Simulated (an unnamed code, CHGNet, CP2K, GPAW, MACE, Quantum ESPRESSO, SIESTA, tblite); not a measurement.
## I-4 (COD entry) Al2CdS4, size series (56 atoms): runs against a plane-wave reference

The cell holds 56 atoms: 16 Al, 8 Cd and 32 S. Its edges and angles: a = 11.128 Å, b = 11.128 Å, c = 10.320 Å, α = 90.0°, β = 90.0°, γ = 90.0°. It derives from Al2CdS4 (I-4 (measured, COD)), repeated 2×2×1. I-4 (COD entry) Al2CdS4 (cell 5.564, 5.564, 10.32, 90, 90, 90), 2 x 2 x 1 conventional cells; every coordinate displaced by a Gaussian of 0.08 Å. Then every atom was moved at random, 0.03 Å r.m.s. a Cartesian component.

Geometry: as built.

The reference, a calculation:

| Property | Result |
| --- | --- |
| method | Kohn-Sham DFT, PBE, SSSP efficiency 1.3.0 pseudopotentials, plane waves (Quantum ESPRESSO 7.5); sssp-pbe-1.3.0-efficiency, cutoffs 45/360 Ry, Γ point |
| r.m.s. force component | 1.267 eV/Å |
| longest force | 4.471 eV/Å |
| pressure | 1.073 GPa |
| gap (highest filled to lowest empty level) | 2.17 eV |
| time | 2.4 min on 4 MPI ranks of Arm Neoverse V2, shared host |
| CPU time | 9.5 min |

Q: Estimate the differences from the reference, the CPU time and the memory of each run.
- GPAW PBE, LCAO szp(dzp), h 0.2 Å (GPAW 26.7.0; 1 thread)
- MACE MPA-0 medium potential (MACE MPA-0 medium; 1 thread)
- MACE MP-0b3 medium potential (MACE MP-0b3 medium; 1 thread)
- SIESTA PBE, TZP, shift 0.01 Ry, mesh 300 Ry (SIESTA 5.4.2; 2 MPI ranks)
- CP2K PBE, SZV-MOLOPT-SR, 350/50 Ry, diagonalisation (CP2K 2026.2; 1 thread)
- tblite GFN1-xTB (tblite 0.8.0; 1 thread)
- CHGNet 0.3.0 potential (CHGNet 0.3.0; 1 thread)
- CP2K r2SCAN, SCAN potentials, DZVP-UZH(SCAN), 600/50 Ry, diagonalisation (CP2K 2026.2; 4 MPI ranks)
- QE PBE+D3(BJ), sssp-1.3.0-efficiency, 45/360 Ry (Quantum ESPRESSO 7.5; 4 MPI ranks)
- GPAW PBE, LCAO dzp, h 0.2 Å (GPAW 26.7.0; 1 thread)

Differences are against the plane-wave reference, forces as r.m.s. over components; share is that over the reference's r.m.s. force, slope the least-squares factor from reference forces to these. Total energies of different programs have different zeros and aren't compared.

```tsv
run	Δ force, r.m.s. (meV/Å)	share (%)	slope	Δ pressure (GPa)	Δ gap (eV)	cores	CPU time	memory (GiB)
reference	-	-	-	-	-	4	9.5 min	3.1
GPAW PBE, LCAO szp(dzp), h 0.2 Å (coarse)	206	16.3	1.015	-	-0.105	1	-	-
MACE MPA-0 medium potential	51.8	4.09	1.024	0.0471	-	1	-	-
MACE MP-0b3 medium potential	51.0	4.02	1.003	-0.281	-	1	-	-
SIESTA PBE, TZP, shift 0.01 Ry, mesh 300 Ry	99.8	7.88	1.013	-0.190	0.103	2	-	-
CP2K PBE, SZV-MOLOPT-SR, 350/50 Ry, diagonalisation (coarse)	309	24.4	1.172	1.40	-0.439	1	-	-
tblite GFN1-xTB	281	22.2	0.920	-1.51	-	1	-	-
CHGNet 0.3.0 potential	192	15.1	0.903	0.238	-	1	-	-
CP2K r2SCAN, SCAN potentials, DZVP-UZH(SCAN), 600/50 Ry, diagonalisation	115	9.05	1.047	-1.56	0.379	4	-	-
QE PBE+D3(BJ), sssp-1.3.0-efficiency, 45/360 Ry	5.67	0.447	1.001	-2.16	0	4	9.5 min	3.1
GPAW PBE, LCAO dzp, h 0.2 Å	101	7.93	1.014	-	-0.0348	1	-	-
```

Rows marked coarse were listed beforehand as settings not expected to be converged; some can still land near the reference.

CPU time is summed over cores on a shared host, where runs went side by side, so it is rough. Memory under MPI is the largest rank's times the ranks.

The PBE runs in local orbitals, coarse settings apart, differ by 7.9 % in each run; basis, grid and potentials can all enter. Tight binding differs by 22 % (tblite GFN1-xTB); it is another model, with fitted parameters of its own, and the xTB methods hold dispersion. Machine-learned potentials differ by 4.0 % (MACE MP-0b3 medium potential) to 15 % (CHGNet 0.3.0 potential); they were trained on other programs' data. In the reference's own program, potentials and cutoffs, a change of model alone moves forces by 0.45 % (QE PBE+D3(BJ), sssp-1.3.0-efficiency, 45/360 Ry). Periodic xTB results under one method name differ between programs and library versions. Machine-learned potentials mimic data converged in k, so the reference's own k-point error enters their differences. The electronic-structure runs sample only Γ, in a cell whose shortest periodic width is 10 Å.

[Logs are printed without paths, hosts, clocks, repeated set-up lines and the standing remarks that a program may print on its own settings, such as how far it seeks lower states.]

[Hosts, paths, dates, database ids (printed as entryN), source tags and the programs' standing remarks are cut or masked in the printed files.]
